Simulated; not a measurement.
Records of electronic-structure calculations.

```
Lu (P6_3/mmc): converging λ and the resistivity
1.0
     3.50476    0.00000    0.00000
    -1.75238    3.03521    0.00000
     0.00000    0.00000    5.46303
Lu
2
Direct
  0.33333 0.66667 0.25000
  0.66667 0.33333 0.75000
# method: DFT PBE, scalar-relativistic, plane waves, PAW
# program: unnamed code
# settings of one run: cutoff 420 eV, 12×12×6 k-mesh, Methfessel-Paxton occupations, smearing width 0.2 eV, 12×12×8 scattering mesh, 3×3×1 q-mesh
# cost: 17 runs, 16 min in all on 4 threads of Intel Xeon Platinum 8488C (Sapphire Rapids), shared host (the runs of this entry)
# notes: The program’s warnings: eigensolver not converged. The q mesh has one point along an axis, so branches along it are rough. The resistivity is not converged: the component that moves most changes by 42 % between the two finest meshes at 300 K. At 800 K the mean free path from ρℓ/ρ falls to about 0.87 nm in the direction where it is shortest, a few atomic spacings, where real metals begin to saturate below the Boltzmann values. In the run quoted no mode is imaginary at the wavevectors of the 3×3×1 mesh; another run of the session found or stopped at an imaginary mode. The q mesh has a single point along one axis, so the branches along it come from the interpolation and are rough. [rest of the remark cut]
# run: PBE, q 3×3×1, k 12×12×6, scattering 12×12×8 (k mesh 12×12×6)
# coupling constant λ: 0.486
# log mean phonon energy ħω_log: 9.92 meV
# states at the Fermi level: 1.67 states/eV/spin/cell
# resistivity at 300 K: 51.0, 51.0, 24.2 μΩ cm (xx, yy, zz)
# Drude plasma energy: 3.41, 3.41, 5.17 eV (xx, yy, zz)
# resistivity times mean free path: 14.7, 14.7, 6.15 × 10⁻¹⁶ Ω m² (xx, yy, zz)
# change between its two finest scattering meshes: λ 5 %, resistivity at 300 K 42 %
# time of that run: 1.8 min
```

[Logs are printed without paths, hosts, clocks, repeated set-up lines and the standing remarks that a program may print on its own settings, such as how far it seeks lower states.]

[Hosts, paths, dates, database ids (printed as entryN), source tags and the programs' standing remarks are cut or masked in the printed files.]
